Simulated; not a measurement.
# The antisite Zn_Ca in CaZnC2O6 (R-3) at charge 0

Aim: the structure, spin and electronic states of Zn_Ca in CaZnC2O6 (R-3) with charge 0. The model is a cell of 80 host atoms with 1 Ca taken out and 1 Zn put in.

Main program and level: unnamed code; plane-wave PAW DFT, PBEsol; relaxation and single points of a defect supercell.

### Step 1. The starting structure

The cell holds 80 atoms: 7 Ca, 9 Zn, 16 C and 48 O. Its edges and angles: a = 11.991 Å, b = 11.991 Å, c = 11.991 Å, α = 47.3°, β = 47.3°, γ = 47.3°. It derives from CaZnC2O6 (space group R-3). Nearest the centre at fractional (0.500, 0.500, 0.500): Zn71 at 0.00 Å, O20 at 2.35 Å, O29 at 2.35 Å, O56 at 2.35 Å, O67 at 2.35 Å, O48 at 2.35 Å, O35 at 2.35 Å, C43 at 3.13 Å.

As a file:

```xyz
80
Lattice="4.8097 2.7769 10.6271 -4.8097 2.7769 10.6271 0.0000 -5.5538 10.6271" Properties=species:S:1:pos:R:3 pbc="T T T"
Ca    0.0000    0.0000    0.0000
Zn    0.0000    0.0000    7.9703
C     0.0000    0.0000   12.0786
C     0.0000    0.0000    3.8620
O     1.6693   -0.3290    6.7419
O    -0.5497    1.6101    6.7419
O    -1.1195   -1.2811    6.7419
O    -1.6693    0.3290    9.1987
O     0.5497   -1.6101    9.1987
O     1.1195    1.2811    9.1987
Ca    0.0000   -2.7769    5.3136
Zn    0.0000   -2.7769   13.2839
C     0.0000   -2.7769   17.3922
C     0.0000   -2.7769    9.1756
O     1.6693   -3.1059   12.0555
O    -0.5497   -1.1668   12.0555
O    -1.1195   -4.0580   12.0555
O    -1.6693   -2.4479   14.5123
O     0.5497   -4.3870   14.5123
O     1.1195   -1.4957   14.5123
Ca   -2.4049    1.3884    5.3136
Zn   -2.4049    1.3884   13.2839
C    -2.4049    1.3884   17.3922
C    -2.4049    1.3884    9.1756
O    -0.7356    1.0595   12.0555
O    -2.9546    2.9986   12.0555
O    -3.5244    0.1073   12.0555
O    -4.0741    1.7174   14.5123
O    -1.8551   -0.2217   14.5123
O    -1.2853    2.6696   14.5123
Ca   -2.4049   -1.3884   10.6271
Zn   -2.4049   -1.3884   18.5974
C    -2.4049   -1.3884   22.7057
C    -2.4049   -1.3884   14.4891
O    -0.7356   -1.7174   17.3690
O    -2.9546    0.2217   17.3690
O    -3.5244   -2.6696   17.3690
O    -4.0741   -1.0595   19.8258
O    -1.8551   -2.9986   19.8258
O    -1.2853   -0.1073   19.8258
Ca    2.4049    1.3884    5.3136
Zn    2.4049    1.3884   13.2839
C     2.4049    1.3884   17.3922
C     2.4049    1.3884    9.1756
O     4.0741    1.0595   12.0555
O     1.8551    2.9986   12.0555
O     1.2853    0.1073   12.0555
O     0.7356    1.7174   14.5123
O     2.9546   -0.2217   14.5123
O     3.5244    2.6696   14.5123
Ca    2.4049   -1.3884   10.6271
Zn    2.4049   -1.3884   18.5974
C     2.4049   -1.3884   22.7057
C     2.4049   -1.3884   14.4891
O     4.0741   -1.7174   17.3690
O     1.8551    0.2217   17.3690
O     1.2853   -2.6696   17.3690
O     0.7356   -1.0595   19.8258
O     2.9546   -2.9986   19.8258
O     3.5244   -0.1073   19.8258
Ca    0.0000    2.7769   10.6271
Zn    0.0000    2.7769   18.5974
C     0.0000    2.7769   22.7057
C     0.0000    2.7769   14.4891
O     1.6693    2.4479   17.3690
O    -0.5497    4.3870   17.3690
O    -1.1195    1.4957   17.3690
O    -1.6693    3.1059   19.8258
O     0.5497    1.1668   19.8258
O     1.1195    4.0580   19.8258
Zn    0.0000    0.0000   15.9407
Zn    0.0000    0.0000   23.9110
C     0.0000    0.0000   28.0193
C     0.0000    0.0000   19.8027
O     1.6693   -0.3290   22.6826
O    -0.5497    1.6101   22.6826
O    -1.1195   -1.2811   22.6826
O    -1.6693    0.3290   25.1394
O     0.5497   -1.6101   25.1394
O     1.1195    1.2811   25.1394
```

The host's dielectric constants go in as inputs: (3.38, 3.38, 2.61) for the electrons alone, (10.54, 10.54, 8.61) with the ions, computed on the host (DFPT, PBEsol).

The cell's shortest repeat is 9.6 Å.

### Step 2. Relaxation, PBEsol

Random displacements of about 0.05 Å break the site symmetry at the start, so that the relaxation can reach a distorted minimum if there is one. Forces are taken at one point at (¼, ¼, ¼).

File q0.relax/input.yaml:

```yaml
crystal:
  lattice:
    - [2.40485163, 1.38844172, 5.31355129]
    - [-2.40485163, 1.38844172, 5.31355129]
    - [0.0, -2.77688349, 5.31355127]
  atoms:
    - { symbol: Ca, position: [0.0, 0.0, 0.0] }
    - { symbol: Zn, position: [0.5, 0.5, 0.5] }
    - { symbol: C, position: [0.75772416, 0.75772416, 0.75772416] }
    - { symbol: C, position: [0.24227584, 0.24227584, 0.24227584] }
    - { symbol: O, position: [0.73051136, 0.03638481, 0.50192049] }
    - { symbol: O, position: [0.50192049, 0.73051136, 0.03638481] }
    - { symbol: O, position: [0.03638481, 0.50192049, 0.73051136] }
    - { symbol: O, position: [0.26948864, 0.96361519, 0.49807951] }
    - { symbol: O, position: [0.49807951, 0.26948864, 0.96361519] }
    - { symbol: O, position: [0.96361519, 0.49807951, 0.26948864] }
  supercell: [2, 2, 2]
  defects: [{ substitution: { at: 70, symbol: Zn } }]
basis:
  ecutwfc: 420
  xc_grid: 2
hamiltonian:
  xc: pbesol
kpoints:
  mp_grid: { grid: [1, 1, 1], shift: [0.25, 0.25, 0.25] }
scf:
  occupations: { method: fixed }
  max_iter: 100
output:
  forces: true
  charged_corrections: { epsilon: [3.38, 3.38, 2.61], static_epsilon: [10.54, 10.54, 8.61] }
relax:
  f_tol: 0.02
  max_steps: 80
  random_displacement: { amplitude: 0.05, seed: 30 }
checkpoint:
  write: "../q0.relax.run"
  compress: false
  write_wavefunctions: true
  write_every: 100000
```

Launch:

```sh
$ dft run input.yaml --threads 4 --pin off --max-ram 7536MiB --backend cpu --events-out ev --progress --plain --runs-dir out
```

Numbers of over 12 decimals in the logs are rounded to 6 here.

What it wrote:

```text
[... repeated set-up lines and file paths are left out, and long positions are rounded to six places ...]
Engine: dft, aarch64-unknown-linux-gnu
Pseudopotentials: kind: paw
Pseudopotential: Ca, paw, valence charge 10, recommended cutoff 420 eV (normal), Ca.paw
Pseudopotential: Zn, paw, valence charge 12, recommended cutoff 420 eV (normal), Zn.paw
Pseudopotential: C, paw, valence charge 4, recommended cutoff 420 eV (normal), C.paw
Pseudopotential: O, paw, valence charge 6, recommended cutoff 420 eV (normal), O.paw
Functional definition: PBEsol
  exchange = pbesol_x
  correlation = pbesol_c
Crystal: 80 atoms, lattice volume = 851.613 Å³
Basis set: ecut = 420 eV, 16631 PW (Γ), exchange–correlation on 162×162×162 points (8 copies of the dense FFT grid, shifted against one another)
Bands: 345, of which v1, the nominal top of the filled ones, is band 265 counted from 1 (264 counted from 0)
Symmetry: 1 space group operations
k-points: 1
Non-local potential: Ca, projectors of the file, l = 0: 3, l = 1: 2, l = 2: 2
Non-local potential: Zn, projectors of the file, l = 0: 2, l = 1: 2, l = 2: 3, l = 3: 1
Non-local potential: C, projectors of the file, l = 0: 2, l = 1: 2, l = 2: 1
Non-local potential: O, projectors of the file, l = 0: 2, l = 1: 2, l = 2: 1
PAW form: soft (Blöchl's): semilocal exchange-correlation on the pseudo side does not see the compensation charge
PAW frozen core: Ca, regenerated for the run's functional, and the local potential with it (the file was generated under x = pbe(κ = 0.804, μ = 0.219515), c = pbe(β = 0.066725))
PAW frozen core: Zn, regenerated for the run's functional, and the local potential with it (the file was generated under x = pbe(κ = 0.804, μ = 0.219515), c = pbe(β = 0.066725))
PAW frozen core: C, regenerated for the run's functional, and the local potential with it (the file was generated under x = pbe(κ = 0.804, μ = 0.219515), c = pbe(β = 0.066725))
PAW frozen core: O, regenerated for the run's functional, and the local potential with it (the file was generated under x = pbe(κ = 0.804, μ = 0.219515), c = pbe(β = 0.066725))
PAW one-centre angular grid: Ca, 110 points (default); XC on 64 Gauss nodes
PAW one-centre angular grid: Zn, 590 points (default); XC on 64 Gauss nodes
PAW one-centre angular grid: C, 110 points (default); XC on 64 Gauss nodes
PAW one-centre angular grid: O, 110 points (default); XC on 64 Gauss nodes
Initial density: superposition of atomic densities (neutral atoms: chi_scale 0, normalization atom), corrected by the library's trained network
Initial wavefunctions: pseudopotential atomic-orbital guess
Functional: x = pbesol(κ = 0.804, μ = 0.123457), c = pbesol(β = 0.046)
SCF iter   1: F=—  HF=-72974.156462 eV  |F-HF|=—  |Δ(HF+E_count)|=         —  Δρ=1.19e-2  dr2=8.64e-1  ethr=1.77e-3  ⟨swp⟩=5.0  Hψ=1072  notcnv=0  defer=78
preconditioner: auto → Resta (q_TF=auto, 2.521 Å⁻¹)  ε∞=4.2  [insulator: Δε(μ)=3.087 eV  Ē_g=16.111 eV  n_scr=218 (ndim 8)  ℏωp=28.9 eV  f_vac=0.031  ε∞_Penn≈4.2]
SCF iter   2: F=—  HF=-72973.913006 eV  |F-HF|=—  |Δ(HF+E_count)|=   2.43e-1  Δρ=2.50e-3  dr2=5.19e-2  ethr=1.63e-4  ⟨swp⟩=2.0  Hψ=545  notcnv=0  defer=78
SCF iter   3: F=—  HF=-72973.907885 eV  |F-HF|=—  |Δ(HF+E_count)|=   5.12e-3  Δρ=1.15e-3  dr2=1.00e-2  ethr=9.79e-6  ⟨swp⟩=2.0  Hψ=529  notcnv=0  defer=78
SCF iter   4: F=—  HF=-72973.908426 eV  |F-HF|=—  |Δ(HF+E_count)|=   5.41e-4  Δρ=3.56e-4  dr2=7.81e-4  ethr=1.89e-6  ⟨swp⟩=2.0  Hψ=460  notcnv=0  defer=78
SCF iter   5: F=—  HF=-72973.909387 eV  |F-HF|=—  |Δ(HF+E_count)|=   9.60e-4  Δρ=1.90e-4  dr2=2.30e-4  ethr=1.47e-7  ⟨swp⟩=2.0  Hψ=530  notcnv=0  defer=77
SCF iter   6: F=—  HF=-72973.909407 eV  |F-HF|=—  |Δ(HF+E_count)|=   2.08e-5  Δρ=5.28e-5  dr2=2.41e-5  ethr=4.34e-8  ⟨swp⟩=2.0  Hψ=441  notcnv=0  defer=77
SCF iter   7: F=-72973.909418 eV  HF=-72973.909422 eV  |F-HF|=3.95e-6  |Δ(HF+E_count)|=   1.50e-5  Δρ=3.05e-5  dr2=6.84e-6  ethr=1.89e-9  ⟨swp⟩=4.0  Hψ=1061  notcnv=0
SCF 1 converged in 7 iterations: F = -72973.909418 eV  dr2 = 6.84e-6
  greatest PAW one-centre occupation: 0.996 electrons in one spin orbital (limit 2), on the Ca atom at site 50 (counted from 0), in its partial waves of l = 0
relax step   1: F+E_penalty+E_count = -72973.90941842 eV  Δ(F+E_penalty+E_count) = +0.000e0 eV  max|allowed force component| = 5.307e0 eV/Å  Δτ_max = 0.0000 Å  (7 SCF iters, dr2 threshold 1.00e-5 eV, accepted)
[... the SCF cycles and remarks between the steps are left out from here to the last step ...]
relax step   2: F+E_penalty+E_count = -72975.49836730 eV  Δ(F+E_penalty+E_count) = -1.589e0 eV  max|allowed force component| = 2.702e0 eV/Å  Δτ_max = 0.1977 Å  (7 SCF iters, dr2 threshold 1.00e-4 eV, accepted)
relax step   3: F+E_penalty+E_count = -72977.11026487 eV  Δ(F+E_penalty+E_count) = -1.612e0 eV  max|allowed force component| = 2.452e-1 eV/Å  Δτ_max = 0.1327 Å  (7 SCF iters, dr2 threshold 1.00e-4 eV, accepted)
relax step   4: F+E_penalty+E_count = -72977.18522913 eV  Δ(F+E_penalty+E_count) = -7.496e-2 eV  max|allowed force component| = 8.465e-2 eV/Å  Δτ_max = 0.0494 Å  (7 SCF iters, dr2 threshold 3.76e-6 eV, accepted)
relax step   5: F+E_penalty+E_count = -72977.18837026 eV  Δ(F+E_penalty+E_count) = -3.141e-3 eV  max|allowed force component| = 5.723e-3 eV/Å  Δτ_max = 0.0103 Å  (7 SCF iters, dr2 threshold 4.48e-7 eV, accepted)
iter 1 solved again at ethr=3.08e-11 eV; its pass at ethr=3.10e-3 eV (dr2=1.63e-7 eV) is discarded
SCF iter   1: F=—  HF=-72977.188366 eV  |F-HF|=—  |Δ(HF+E_count)|=         —  Δρ=4.70e-6  dr2=1.63e-7  ethr=3.08e-11  ⟨swp⟩=1.0  Hψ=780  notcnv=0  defer=76
SCF iter   2: F=-72977.188370 eV  HF=-72977.188370 eV  |F-HF|=1.45e-8  |Δ(HF+E_count)|=   4.29e-6  Δρ=2.47e-6  dr2=6.47e-8  ethr=1.89e-11  ⟨swp⟩=3.0  Hψ=1086  notcnv=0
SCF 6 converged in 2 iterations: F = -72977.188370 eV  dr2 = 6.47e-8
relax step   6: F+E_penalty+E_count = -72977.18837031 eV  Δ(F+E_penalty+E_count) = -5.128e-8 eV  max|allowed force component| = 5.722e-3 eV/Å  Δτ_max = 0.0000 Å  (2 SCF iters, accepted)
NSCF: frozen V_eff on 1 k-points
the band table was solved once a step of the walk had ended and its energy, with any forces and stress, was formed, with the checks that follow a solve (1497 applications of the Hamiltonian). They found nothing against the state; [...]
SCF converged after 2 iterations
Free energy (F): -72977.188370 eV
Harris-Foulkes:  -72977.188370 eV  (|F-HF|=1.45e-8)
Internal energy: -72977.188370 eV  (E = F + TS)
E sigma→0 (E₀):  -72977.188370 eV
Fermi energy:    5.491083 eV
--- Per-component energies (eV) ---
  E_band       = -1840.110105
  E_kinetic    = 12980.428650
  E_local      = -41059.383951  (includes V_loc(G=0)·N_el)
  E_nonlocal   = 8828.369156
  E_hartree    = 15218.510615
  E_xc         = -6386.482358
  E_vxc        = -7042.306244  (∫ρ·V_xc dr)
  E_paw        = -30904.607655  (= ΣΔE_a)
  E_vpaw       = -5984.357471  (= ΣTr[D̂ρ^β])
  E_aug_tail   = 0.115463  (compensation charges beyond the density's cutoff)
  E_ewald      = -31664.177472
  E_core_change = 10.039182  (= ΣΔE_core)
  E_smearing   = -0.000000  (= −TS)
  E_closure    = 0.000000  (closes the sum)
  Σ components = -72977.188370   (vs F -72977.188370, Δ=0.00e0)
--- Forces (eV/Å), atoms counted from 1 ---
  atom   1  Ca     0.00075414     0.00039159    -0.00022916
  atom   2  Zn     0.00000613     0.00017564     0.00112071
  [... 17 atoms left out ...]
  atom  20  O     -0.00192130     0.00085186     0.00270619
  [... 8 atoms left out ...]
  atom  29  O      0.00085656     0.00131508     0.00291730
  [... 4 atoms left out ...]
  atom  34  C     -0.00457373     0.00171097    -0.00025750
  atom  35  O     -0.00011118     0.00175383    -0.00238881
  [... 12 atoms left out ...]
  atom  48  O      0.00173685    -0.00257997     0.00206225
  [... 5 atoms left out ...]
  atom  54  C     -0.00076507    -0.00414860     0.00025609
  [... 1 atom left out ...]
  atom  56  O     -0.00165828    -0.00159349    -0.00186966
  [... 7 atoms left out ...]
  atom  64  C      0.00279229     0.00157816     0.00047146
  [... 2 atoms left out ...]
  atom  67  O      0.00113342     0.00000250    -0.00149452
  [... 3 atoms left out ...]
  atom  71  Zn    -0.00041272     0.00003358    -0.00025497
  [... 9 atoms left out ...]
  max |Σ_I F_I| component: 4.02e-5 eV/Å
--- Band table (eV) ---
  k-point 0: bands = ["-32.5198", "-32.5191", "-32.5187", "-32.3697", [... 337 left out ...] "15.8127", "15.8945", "15.9885", "15.9888"]
--- Relaxed structure (6 steps of the walk, 6 accepted, 0 SCFs on fresh bases) ---
  F+E_penalty+E_count = -72977.18837031 eV   max|allowed force component| = 5.722e-3 eV/Å
  atoms:
    - { symbol: Ca, position: [6.153392892081674e-5, 0.000497, -0.000477] }
    - { symbol: Zn, position: [0.249014, 0.249400, 0.248449] }
    [... 17 atoms left out ...]
    - { symbol: O, position: [0.488778, 0.262973, 0.628235] }
    [... 8 atoms left out ...]
    - { symbol: O, position: [0.262663, 0.629202, 0.488090] }
    [... 4 atoms left out ...]
    - { symbol: C, position: [0.130013, 0.616432, 0.623531] }
    - { symbol: O, position: [0.371339, 0.511800, 0.737032] }
    [... 12 atoms left out ...]
    - { symbol: O, position: [0.628898, 0.489148, 0.261933] }
    [... 5 atoms left out ...]
    - { symbol: C, position: [0.624223, 0.130334, 0.615431] }
    [... 1 atom left out ...]
    - { symbol: O, position: [0.737633, 0.371713, 0.510801] }
    [... 7 atoms left out ...]
    - { symbol: C, position: [0.616098, 0.624575, 0.129288] }
    [... 2 atoms left out ...]
    - { symbol: O, position: [0.511452, 0.737933, 0.370732] }
    [... 3 atoms left out ...]
    - { symbol: Zn, position: [0.500132, 0.500451, 0.499476] }
    [... 9 atoms left out ...]
```

Elapsed: 74 s, on 4 threads of Arm Neoverse V2, shared host; peak memory 2 GiB; 4.6 min of CPU time.

Relaxation path:

```tsv
step	energy less that of the first step (eV)	largest force component (eV/Å)
1	0.0000	5.3066
2	-1.5889	2.7021
3	-3.2008	0.2452
4	-3.2758	0.0846
5	-3.2790	0.0057
6	-3.2790	0.0057
```

The atoms that moved most (Å, from the sites as typed, ahead of the random displacement, the mean shift of all atoms taken out):

```tsv
atom	dx	dy	dz	length
O67	0.032	-0.090	-0.153	0.180
O56	-0.093	0.017	-0.152	0.180
O20	-0.032	0.090	0.152	0.180
O29	0.094	-0.017	0.152	0.179
O48	-0.062	-0.072	0.152	0.179
O35	0.062	0.072	-0.152	0.179
C23	0.028	-0.062	-0.069	0.097
C54	-0.028	0.061	0.069	0.096
```

The largest force component ends at 0.0057 eV/Å, within the tolerance of 0.02 eV/Å. The energy fell by 3.28 eV, counted from the randomly displaced start.

Neighbours of Zn71 at the end:

```tsv
atom	distance (Å)
O67	2.188
O20	2.188
O29	2.188
O56	2.188
O48	2.189
O35	2.189
C54	3.053
C23	3.053
C34	3.053
C43	3.053
C13	3.054
C64	3.054
```

[end of part 1 of 2]

[Logs are printed without paths, hosts, clocks, repeated set-up lines and the standing remarks that a program may print on its own settings, such as how far it seeks lower states.]

[Hosts, paths, dates, database ids (printed as entryN), source tags and the programs' standing remarks are cut or masked in the printed files.]

[A defect's name tells the site on which it was built; relaxed atoms can leave that site.]

[For some hosts the program warned that the k-mesh of the response run may be too coarse for force constants and the static dielectric constant; such warnings are not shown here.]
